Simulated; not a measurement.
Entries from a set of simulations; values are calculated unless marked as measured.

### How cost and error scale: P6_3/mmc (COD entry) Sr2MgAl3, size series (48 atoms) repeated

The cell holds 48 atoms: 16 Sr, 8 Mg and 24 Al. Its edges and angles: a = 12.740 Å, b = 12.740 Å, c = 10.140 Å, α = 90.0°, β = 90.0°, γ = 120.0°. It derives from Sr2MgAl3 (P6_3/mmc, COD entry), repeated 2×2×1. P6_3/mmc (COD entry) Sr2MgAl3 (cell 6.37, 6.37, 10.14, 90, 90, 120), 2 x 2 x 1 conventional cells; every coordinate displaced by a Gaussian of 0.08 A.

* method: Kohn-Sham DFT, LDA, PAW (set soft_2), plane waves (and 1 further level or step)
* program: unnamed code
* settings of one run: cutoff 420 eV, 3×3×4 k-mesh, cold occupations, smearing width 0.15 eV, threads 4, outputs asked (dos, eigenvalues, forces, populations, stress), repeats 1×1×1, PAW set soft 2
* cost: 5 runs, 9.8 min in all on 4 threads of Arm Neoverse V1, shared host (the runs of this entry)
* notes: 104 levels are partly filled, by over 2 % (on the run’s k-points), as in a metal.
* free energy per atom: -1721.5374 eV/atom
* density: 2.614 g/cm³
* pressure: -6.244 GPa
* r.m.s. force component: 0.1672 eV/Å
* wall time of the 5 DFT runs: 9.8 min

Repeating the cell at Γ samples more k-points: in plane waves the energy difference from the dense mesh goes from 26.6 meV/atom at 48 atoms to -13.0 at 96, and the force difference from 101 to 78 meV/Å. At equal size the support functions lie 0.37 to 0.39 meV/atom below plane waves, likely because their grid holds more waves than 420 eV; no run tests this.

[Hosts, paths, dates, database ids (printed as entryN), source tags and the programs' standing remarks are cut or masked in the printed files.]
